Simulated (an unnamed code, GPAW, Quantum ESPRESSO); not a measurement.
# The (100) face of zinc-blende GaAs (slab Ga8As7): surface electronic structure, part 5 of 8

Wanted: the bands by layer, the work function or ionisation potential, and valence spectra of the (100) face of zinc-blende GaAs (slab Ga8As7).

unnamed code, Quantum ESPRESSO 7.5 and GPAW 26.7.0; DFT, PBE, plane-wave PAW, default files, scalar-relativistic (the session's first sound run).

So far, work function, upper face (eV): step 3 (relaxing the atoms, PBE) 4.71; step 4 (bands by layer, PBE) 4.72; step 7 (Quantum ESPRESSO: planar potential) 4.71.

## (8) Projected DOS and spectra

Level of this step: DFT, PBE, plane waves, ultrasoft GBRV pseudopotentials, scalar-relativistic (Quantum ESPRESSO).

projwfc.x splits the states by atom and shell, which the spectra need, since each shell has its own cross section.

Input file projwfc.in:

```
&projwfc
  prefix = 'pes'
  outdir = './tmp'
  filpdos = 'pes'
  ngauss = 0
  degauss = 0.01102
  DeltaE = 0.05
  Emin = -26.85
  Emax = 15.15
/
```

On the command line:

```bash
> OMP_NUM_THREADS=1 mpirun -n 4 projwfc.x -in projwfc.in > projwfc.out
```

What it wrote:

```text
[banner, memory and clock lines left out]
Program PROJWFC v.7.5 starts

          URL

     ./tmp/pes.save/

     IMPORTANT: XC functional enforced from input :
     Exchange-correlation= PBE
                           (   1   4   3   4   0   0   0)
     Any further DFT definition will be discarded
     Please, verify this is what you really want

     negative rho (up, down):  2.666E-04 0.000E+00

     Gaussian broadening (read from input): ngauss,degauss=   0    0.011020

     Calling projwave ....
     one sub-group per band group will be used

     linear algebra parallelized on   4 procs

  Problem Sizes
  natomwfc =          124
  nx       =           62
  nbnd     =          114
  nkstot   =           36
  npwx     =         3847
  nkb      =          270

     Atomic states used for projection
     (read from pseudopotential files):

     state #   1: atom   1 (Ga ), wfc  1 (l=1 m= 1)
     state #   2: atom   1 (Ga ), wfc  1 (l=1 m= 2)
     state #   3: atom   1 (Ga ), wfc  1 (l=1 m= 3)
     state #   4: atom   1 (Ga ), wfc  2 (l=2 m= 1)
     state #   5: atom   1 (Ga ), wfc  2 (l=2 m= 2)
     state #   6: atom   1 (Ga ), wfc  2 (l=2 m= 3)
     state #   7: atom   1 (Ga ), wfc  2 (l=2 m= 4)
     state #   8: atom   1 (Ga ), wfc  2 (l=2 m= 5)
     state #   9: atom   1 (Ga ), wfc  3 (l=0 m= 1)
     state #  10: atom   1 (Ga ), wfc  4 (l=1 m= 1)
     state #  11: atom   1 (Ga ), wfc  4 (l=1 m= 2)
     state #  12: atom   1 (Ga ), wfc  4 (l=1 m= 3)
     state #  13: atom   2 (As ), wfc  1 (l=0 m= 1)
     state #  14: atom   2 (As ), wfc  2 (l=1 m= 1)
     state #  15: atom   2 (As ), wfc  2 (l=1 m= 2)
     state #  16: atom   2 (As ), wfc  2 (l=1 m= 3)
     state #  17: atom   3 (Ga ), wfc  1 (l=1 m= 1)
     state #  18: atom   3 (Ga ), wfc  1 (l=1 m= 2)
     state #  19: atom   3 (Ga ), wfc  1 (l=1 m= 3)
     state #  20: atom   3 (Ga ), wfc  2 (l=2 m= 1)
[...]
state #  29: atom   4 (As ), wfc  1 (l=0 m= 1)
     state #  30: atom   4 (As ), wfc  2 (l=1 m= 1)
     state #  31: atom   4 (As ), wfc  2 (l=1 m= 2)
     state #  32: atom   4 (As ), wfc  2 (l=1 m= 3)
[...]
state #  45: atom   6 (As ), wfc  1 (l=0 m= 1)
     state #  46: atom   6 (As ), wfc  2 (l=1 m= 1)
     state #  47: atom   6 (As ), wfc  2 (l=1 m= 2)
     state #  48: atom   6 (As ), wfc  2 (l=1 m= 3)
[...]
state #  61: atom   8 (As ), wfc  1 (l=0 m= 1)
     state #  62: atom   8 (As ), wfc  2 (l=1 m= 1)
     state #  63: atom   8 (As ), wfc  2 (l=1 m= 2)
     state #  64: atom   8 (As ), wfc  2 (l=1 m= 3)
[...]
state #  93: atom  12 (As ), wfc  1 (l=0 m= 1)
     state #  94: atom  12 (As ), wfc  2 (l=1 m= 1)
     state #  95: atom  12 (As ), wfc  2 (l=1 m= 2)
     state #  96: atom  12 (As ), wfc  2 (l=1 m= 3)
[...]
state # 109: atom  14 (As ), wfc  1 (l=0 m= 1)
     state # 110: atom  14 (As ), wfc  2 (l=1 m= 1)
     state # 111: atom  14 (As ), wfc  2 (l=1 m= 2)
     state # 112: atom  14 (As ), wfc  2 (l=1 m= 3)
[...]
state # 117: atom  15 (Ga ), wfc  2 (l=2 m= 2)
     state # 118: atom  15 (Ga ), wfc  2 (l=2 m= 3)
     state # 119: atom  15 (Ga ), wfc  2 (l=2 m= 4)
     state # 120: atom  15 (Ga ), wfc  2 (l=2 m= 5)
     state # 121: atom  15 (Ga ), wfc  3 (l=0 m= 1)
     state # 122: atom  15 (Ga ), wfc  4 (l=1 m= 1)
     state # 123: atom  15 (Ga ), wfc  4 (l=1 m= 2)
     state # 124: atom  15 (Ga ), wfc  4 (l=1 m= 3)

 k =   0.0000000000  0.0000000000  0.0000000000
==== e(   1) =   -91.24024 eV ====
     psi = 0.500*[#  49]+0.500*[#  65]
    |psi|^2 = 1.000
==== e(   2) =   -91.24017 eV ====
     psi = 0.500*[#  50]+0.500*[#  67]
    |psi|^2 = 1.000
==== e(   3) =   -91.24016 eV ====
     psi = 0.500*[#  50]+0.500*[#  67]
    |psi|^2 = 1.000
==== e(   4) =   -91.24012 eV ====
     psi = 0.500*[#  49]+0.500*[#  65]
    |psi|^2 = 1.000
==== e(   5) =   -91.23998 eV ====
     psi = 0.500*[#  51]+0.500*[#  66]
    |psi|^2 = 1.000
==== e(   6) =   -91.23998 eV ====
     psi = 0.500*[#  51]+0.500*[#  66]
    |psi|^2 = 1.000
==== e(   7) =   -91.17266 eV ====
     psi = 0.500*[#  34]+0.500*[#  83]
    |psi|^2 = 1.000
==== e(   8) =   -91.17262 eV ====
     psi = 0.500*[#  34]+0.500*[#  83]
    |psi|^2 = 1.000
==== e(   9) =   -91.17083 eV ====
     psi = 0.500*[#  35]+0.500*[#  82]
    |psi|^2 = 1.000
==== e(  10) =   -91.17079 eV ====
     psi = 0.500*[#  35]+0.500*[#  82]
    |psi|^2 = 1.000
==== e(  11) =   -91.16603 eV ====
     psi = 0.500*[#  33]+0.500*[#  81]
    |psi|^2 = 1.000
==== e(  12) =   -91.16595 eV ====
     psi = 0.500*[#  33]+0.500*[#  81]
    |psi|^2 = 1.000
==== e(  13) =   -91.12348 eV ====
     psi = 0.500*[#  17]+0.500*[#  97]
    |psi|^2 = 1.000
==== e(  14) =   -91.12314 eV ====
     psi = 0.500*[#  17]+0.500*[#  97]
    |psi|^2 = 1.000
==== e(  15) =   -91.12233 eV ====
     psi = 0.500*[#  18]+0.500*[#  99]
    |psi|^2 = 1.000
==== e(  16) =   -91.12200 eV ====
     psi = 0.500*[#  18]+0.500*[#  99]
    |psi|^2 = 1.000
[...]
psi = 0.464*[#  55]+0.464*[#  71]+0.018*[#  61]+0.018*[#  39]+0.018*[#  87]
          +0.005*[#  45]+0.005*[#  77]+0.002*[#  58]+0.002*[#  74]
[...]
psi = 0.417*[#  55]+0.417*[#  71]+0.068*[#  39]+0.068*[#  87]+0.009*[#  45]
          +0.009*[#  77]+0.002*[#  62]+0.002*[#  23]+0.002*[# 103]
[...]
psi = 0.247*[#  53]+0.247*[#  70]+0.243*[#  54]+0.243*[#  69]+0.004*[#  37]
          +0.004*[#  38]+0.004*[#  85]+0.004*[#  86]+0.002*[#  63]+0.002*[#  64]
          +0.001*[#  48]+0.001*[#  79]
[...]
psi = 0.247*[#  53]+0.247*[#  70]+0.243*[#  54]+0.243*[#  69]+0.004*[#  37]
          +0.004*[#  38]+0.004*[#  85]+0.004*[#  86]+0.002*[#  63]+0.002*[#  64]
          +0.001*[#  48]+0.001*[#  79]
[...]
psi = 0.401*[#  39]+0.401*[#  87]+0.067*[#  23]+0.067*[# 103]+0.017*[#  55]
          +0.017*[#  71]+0.007*[#  29]+0.007*[#  93]+0.002*[#  45]+0.002*[#  77]
          +0.001*[#  52]+0.001*[#  61]+0.001*[#  68]
[...]
psi = 0.345*[#  39]+0.345*[#  87]+0.075*[#  23]+0.075*[# 103]+0.068*[#  55]
          +0.068*[#  71]+0.007*[#  29]+0.007*[#  93]
[...]
psi = 0.244*[#  54]+0.244*[#  69]+0.240*[#  53]+0.240*[#  70]+0.007*[#  38]
          +0.007*[#  85]+0.007*[#  37]+0.007*[#  86]+0.001*[#  48]+0.001*[#  79]

[...]
psi = 0.244*[#  54]+0.244*[#  69]+0.240*[#  53]+0.240*[#  70]+0.007*[#  38]
          +0.007*[#  85]+0.007*[#  37]+0.007*[#  86]+0.001*[#  48]+0.001*[#  79]

[...]
+0.002*[# 123]+0.001*[#  44]+0.001*[#  91]
[...]
+0.002*[# 123]+0.001*[#  44]+0.001*[#  91]
[...]
+0.002*[#  93]+0.001*[#  41]+0.001*[#  89]
[...]
+0.003*[#  73]+0.002*[#  10]+0.002*[# 122]
[...]
+0.003*[# 122]+0.002*[#  30]+0.002*[#  94]
[...]
+0.004*[#   9]+0.004*[# 121]+0.001*[#  10]+0.001*[# 122]
[...]
+0.002*[#  45]+0.002*[#  77]
[...]
+0.001*[#  29]
[...]
+0.015*[#  41]+0.015*[#  89]+0.015*[#  30]+0.015*[#  94]
[...]
+0.001*[#   9]+0.001*[# 121]
[...]
+0.001*[#  46]+0.001*[#  57]+0.001*[#  73]+0.001*[#  78]
[...]
+0.001*[# 109]
[...]
+0.003*[#  48]+0.003*[#  79]+0.001*[#  63]+0.001*[#  64]
[...]
+0.003*[#  48]+0.003*[#  79]+0.001*[#  63]+0.001*[#  64]
[...]
k =   0.0000000000  0.0714285714  0.0000000000
[...]
psi = 0.486*[#  49]+0.486*[#  65]+0.013*[#  50]+0.013*[#  67]
[...]
psi = 0.496*[#  51]+0.496*[#  66]+0.004*[#  50]+0.004*[#  67]
[...]
+0.001*[#  45]+0.001*[#  61]+0.001*[#  77]+0.001*[#  85]
[...]
+0.001*[#  48]+0.001*[#  79]
[...]
+0.001*[#  48]+0.001*[#  79]
[...]
+0.002*[#  84]+0.002*[#  62]+0.002*[#  54]+0.002*[#  69]
[...]
+0.001*[#  29]+0.001*[#  30]+0.001*[#  93]+0.001*[#  94]
[...]
+0.002*[#  32]+0.002*[#  95]
[...]
+0.002*[#  47]+0.002*[#  80]+0.001*[#  54]+0.001*[#  69]
[...]
+0.001*[#  31]+0.001*[#  96]
[...]
+0.001*[#  20]+0.001*[# 100]
[...]
psi = 0.493*[#  20]+0.493*[# 100]+0.005*[#  36]+0.005*[#  84]
[...]
psi = 0.498*[#  24]+0.498*[# 104]+0.001*[#  40]+0.001*[#  88]
[...]
psi = 0.499*[#  24]+0.499*[# 104]+0.001*[#  40]+0.001*[#  88]
[...]
psi = 0.499*[#   8]+0.499*[# 120]+0.001*[#   6]+0.001*[# 117]
[...]
+0.001*[#  60]+0.001*[#  75]
[...]
+0.002*[#  55]+0.002*[#  71]+0.001*[#  44]+0.001*[#  91]
[...]
+0.002*[#  92]+0.002*[# 111]+0.001*[#  23]+0.001*[# 103]
[...]
k =   0.0000000000  0.1428571429  0.0000000000
[...]
psi = 0.500*[#   1]+0.500*[# 113]
[...]
+0.009*[# 102]+0.004*[#  29]+0.004*[#  93]
[...]
+0.006*[#  70]+0.002*[#  54]+0.002*[#  69]
[...]
+0.001*[#  77]+0.001*[#  93]+0.001*[#   7]
[...]
+0.001*[#  32]+0.001*[#  95]+0.002*[# 119]
[...]
+0.017*[#  86]+0.001*[#  31]+0.001*[#  96]
[...]
+0.014*[#  85]+0.001*[#  16]+0.001*[# 111]
[...]
psi = 0.498*[#  24]+0.498*[# 104]+0.001*[#  38]+0.001*[#  85]
[...]
psi = 0.498*[#  24]+0.498*[# 104]
[...]
psi = 0.497*[#   8]+0.497*[# 120]+0.003*[#   6]+0.003*[# 117]
[...]
psi = 0.500*[#   8]+0.500*[# 120]
[...]
psi = 0.499*[#   6]+0.499*[# 117]
[...]
psi = 0.497*[#   6]+0.497*[# 117]+0.003*[#   8]+0.003*[# 120]
[...]
+0.001*[#  15]+0.001*[# 109]+0.001*[# 112]
[...]
psi = 0.498*[#   5]+0.498*[# 118]+0.001*[#  15]+0.001*[# 112]
[...]
psi = 0.434*[#   4]+0.434*[# 116]+0.065*[#   7]+0.065*[# 119]
[...]
+0.001*[#  58]+0.001*[#  74]+0.001*[#  53]+0.001*[#  70]
[...]
psi = 0.149*[#  29]+0.149*[#  93]+0.116*[#  45]+0.116*[#  77]
[... cut ...]
6]+0.002*[#  72]+0.002*[#  24]+0.002*[# 104]

[...]
+0.002*[#  23]+0.002*[# 103]
[...]
+0.002*[#  23]+0.002*[# 103]
[...]
+0.005*[#  23]+0.005*[# 103]+0.001*[#  52]+0.001*[#  68]
[...]
+0.005*[#  23]+0.005*[# 103]
[...]
psi = 0.498*[#   8]+0.498*[# 120]
[...]
psi = 0.498*[#   8]+0.498*[# 120]
[...]
psi = 0.499*[#   6]+0.499*[# 117]
[...]
psi = 0.499*[#   6]+0.499*[# 117]
[...]
psi = 0.387*[#   4]+0.387*[# 116]+0.112*[#   7]+0.112*[# 119]
[...]
psi = 0.387*[#   4]+0.387*[# 116]+0.112*[#   7]+0.112*[# 119]
[...]
+0.001*[# 111]
[...]
+0.001*[# 111]
[...]
+0.002*[#  77]
[...]
+0.001*[#  43]+0.001*[#  92]
[...]
+0.001*[#  60]+0.001*[#  75]
[...]
+0.002*[#  43]+0.002*[#  92]
[...]
+0.001*[#  46]+0.001*[#  78]+0.001*[#  60]+0.001*[#  75]
[...]
+0.001*[# 108]
[...]
+0.001*[# 108]
[...]
+0.001*[# 105]
[...]
+0.001*[#  11]+0.001*[# 124]+0.001*[#  60]+0.001*[#  75]
[...]
+0.001*[#  78]
[...]
+0.001*[#  57]+0.001*[#  73]
[...]
+0.002*[#  46]+0.002*[#  78]+0.002*[#  41]+0.002*[#  89]
    |psi|^2 = 0.998
==== e(  86) =     0.29975 eV ====
     psi = 0.240*[#  62]+0.088*[#  59]+0.088*[#  76]+0.062*[#  48]+0.062*[#  79]
[...]
+0.001*[#  11]+0.001*[# 124]
    |psi|^2 = 0.998
==== e(  87) =     0.30329 eV ====
     psi = 0.151*[#  46]+0.151*[#  78]+0.064*[#  60]+0.064*[#  75]+0.051*[#  43]
[...]
+0.002*[#  96]
    |psi|^2 = 0.998
==== e(  88) =     0.45323 eV ====
     psi = 0.076*[#  16]+0.076*[# 111]+0.075*[#  46]+0.075*[#  78]+0.068*[#  26]
[...]
+0.002*[#  59]+0.002*[#  76]+0.001*[#  15]+0.001*[# 112]
    |psi|^2 = 0.998
==== e(  89) =     0.47795 eV ====
     psi = 0.115*[#  46]+0.115*[#  78]+0.083*[#  30]+0.083*[#  94]+0.061*[#  42]
[...]
+0.003*[#  58]+0.003*[#  74]+0.003*[#  16]+0.003*[# 111]
    |psi|^2 = 0.998
==== e(  90) =     0.52572 eV ====
     psi = 0.141*[#  30]+0.141*[#  94]+0.050*[#  27]+0.050*[# 108]+0.044*[#  44]
[...]
|psi|^2 = 0.998
==== e(  91) =     0.68158 eV ====
     psi = 0.218*[#  14]+0.218*[# 110]+0.082*[#  11]+0.082*[# 124]+0.067*[#  28]
[...]
+0.007*[#  16]+0.007*[# 111]+0.006*[#  63]+0.006*[#  64]+0.004*[#  48]
          +0.004*[#  79]+0.004*[#  44]+0.004*[#  91]+0.004*[#  46]+0.004*[#  78]
          +0.002*[#  30]+0.002*[#  94]+0.001*[#  10]+0.001*[# 122]+0.001*[#  43]
          +0.001*[#  92]+0.001*[#  59]+0.001*[#  76]
    |psi|^2 = 0.997
==== e(  92) =     0.70431 eV ====
     psi = 0.189*[#  14]+0.189*[# 110]+0.072*[#  11]+0.072*[# 124]+0.058*[#  28]
          +0.058*[# 107]+0.041*[#  62]+0.026*[#  31]+0.026*[#  96]+0.024*[#  26]
          +0.024*[# 106]+0.020*[#  30]+0.020*[#  94]+0.015*[#  32]+0.015*[#  95]
          +0.014*[#  42]+0.014*[#  90]+0.012*[#  59]+0.012*[#  76]+0.012*[#  16]
          +0.012*[# 111]+0.011*[#  47]+0.011*[#  80]+0.010*[#  44]+0.010*[#  91]
          +0.007*[#  15]+0.007*[# 112]+0.003*[#  27]+0.003*[# 108]
    |psi|^2 = 0.997
==== e(  93) =     2.88047 eV ====
     psi = 0.154*[#  15]+0.154*[# 112]+0.151*[#   9]+0.151*[# 121]+0.149*[#  10]
          +0.149*[# 122]+0.009*[#  12]+0.009*[# 123]+0.007*[#  28]+0.007*[# 107]
          +0.005*[#  1
```

Numbers from this step:

```
share of occupied states in no projected shell : 0.0015 of the occupied states in the window
```

The DOS has structure finer than the step of the table below, so its rows give means over 1 eV, whole bins alone (the curve runs from -16.9 to 4.23 eV). Peaks (eV: height): total -14.7: 177; As 4p -6.5: 5.00, -2.1: 6.88, 2.5: 2.89; Ga 4p -10.4: 2.55, -2.6: 4.02, -0.1: 3.12, 0.6: 2.00; As 4s -10.4: 8.02, 2.5: 1.03; Ga 4s -6.5: 4.78, -4.7: 1.96, -0.1: 1.23, 2.5: 2.42.

Table of DOS by E, zero at the Fermi level; means over each step; values in states/eV/cell:

```tsv
E (eV)	total	As 4p	Ga 4p	As 4s	Ga 4s	Ga 3d
-16	0	0	0	0	0	0
-15	60.7	0.120	0.0555	0.325	0.0144	60.1
-14	19.3	0.0197	0.00477	0.0242	0.00137	19.3
-13	0.125	0.00283	0.00516	0.0765	0.0399	8.8e-4
-12	2.26	0.106	0.246	1.33	0.534	0.0407
-11	7.12	0.252	1.26	4.47	0.922	0.203
-10	4.50	0.0583	0.976	3.09	0.235	0.138
-9	4.1e-4	0	9.2e-5	3.0e-4	0	0
-8	0	0	0	0	0	0
-7	1.90	0.875	0.0856	0.0435	0.887	0.00297
-6	7.61	3.35	0.575	0.375	3.27	0.0167
-5	3.90	1.51	0.349	0.311	1.71	0.0129
-4	3.43	1.69	0.870	0.225	0.621	0.0121
-3	8.61	4.93	2.98	0.185	0.469	0.0242
-2	10.2	6.30	3.43	0.122	0.325	0.0335
-1	5.99	3.97	1.71	0.0527	0.202	0.0247
0	4.58	1.91	1.82	0.0509	0.719	0.0103
1	1.88	0.198	1.28	0.0818	0.271	0.00135
2	6.99	1.61	2.57	0.698	1.58	0.00900
3	9.38	1.98	4.11	0.814	1.52	0.00840
```

Simulated valence spectra by photon energy, shown to 13 eV, since a deeper line would dwarf them at some energies; the 100 % can be that line's tail at the edge; this run's widths, added to any smearing of the DOS itself: Gaussian 0.2 eV, Lorentzian 0.2 eV plus 0.08 an eV of depth. Intensity against binding energy, zero at the Fermi level; values in % of the maximum within 13 eV:

```tsv
binding energy (eV)	21.2 eV	60 eV	400 eV	1486.7 eV	8047.8 eV
-1.0	3.06	1.38	1.53	3.03	1.79
-0.5	6.11	1.82	1.96	4.74	3.08
0.0	41.1	7.10	6.38	23.7	18.3
0.5	63.7	8.15	8.49	34.3	24.7
1.0	69.3	4.71	8.07	35.4	22.0
1.5	89.2	5.25	10.1	46.9	29.6
2.0	98.6	6.03	11.3	53.1	34.9
2.5	94.9	6.30	11.2	52.7	35.9
3.0	73.4	6.11	9.75	44.9	33.3
3.5	49.7	5.87	8.01	35.5	28.8
4.0	28.4	6.87	6.77	26.3	25.7
4.5	26.8	10.4	7.93	29.5	33.0
5.0	29.6	12.3	9.06	34.3	39.7
5.5	33.7	12.2	9.92	38.9	46.0
6.0	41.0	11.5	11.2	46.9	56.5
6.5	34.0	9.04	10.3	42.3	51.4
7.0	13.7	6.69	7.46	21.3	23.1
7.5	5.85	6.46	6.93	13.6	12.1
8.0	3.49	7.12	7.55	12.7	10.3
8.5	2.61	8.35	8.78	14.2	11.8
9.0	2.42	10.3	10.7	18.4	17.1
9.5	3.05	14.0	14.1	28.3	31.7
10.0	5.10	20.5	20.3	50.2	66.4
10.5	6.79	26.4	26.6	70.8	98.6
11.0	5.41	28.8	30.0	69.6	89.9
11.5	-	33.0	34.6	62.5	65.9
12.0	-	42.4	44.1	61.2	44.9
12.5	-	61.4	62.7	70.6	29.3
```

Spectra as before, but with a recipe of its own (widths, and in some runs the light), which changes peak heights and what is resolved: Gaussian 0.2 eV, Lorentzian 0.2 eV plus 0.08 times the binding energy, linear light, analyser at 30°, emission 60° from the normal, Fermi edge at 77 K; some photon energies differ too.

(Continued in part 6 of 8.)

[Logs are printed without paths, hosts, clocks, repeated set-up lines and the standing remarks that a program may print on its own settings, such as how far it seeks lower states.]

[Hosts, paths, dates, database ids (printed as entryN), source tags and the programs' standing remarks are cut or masked in the printed files.]

[Maps of the electrostatic potential energy from the unnamed code leave out the sawtooth potential of an applied field or a dipole correction, so their vacuum need not be flat; work functions include it.]
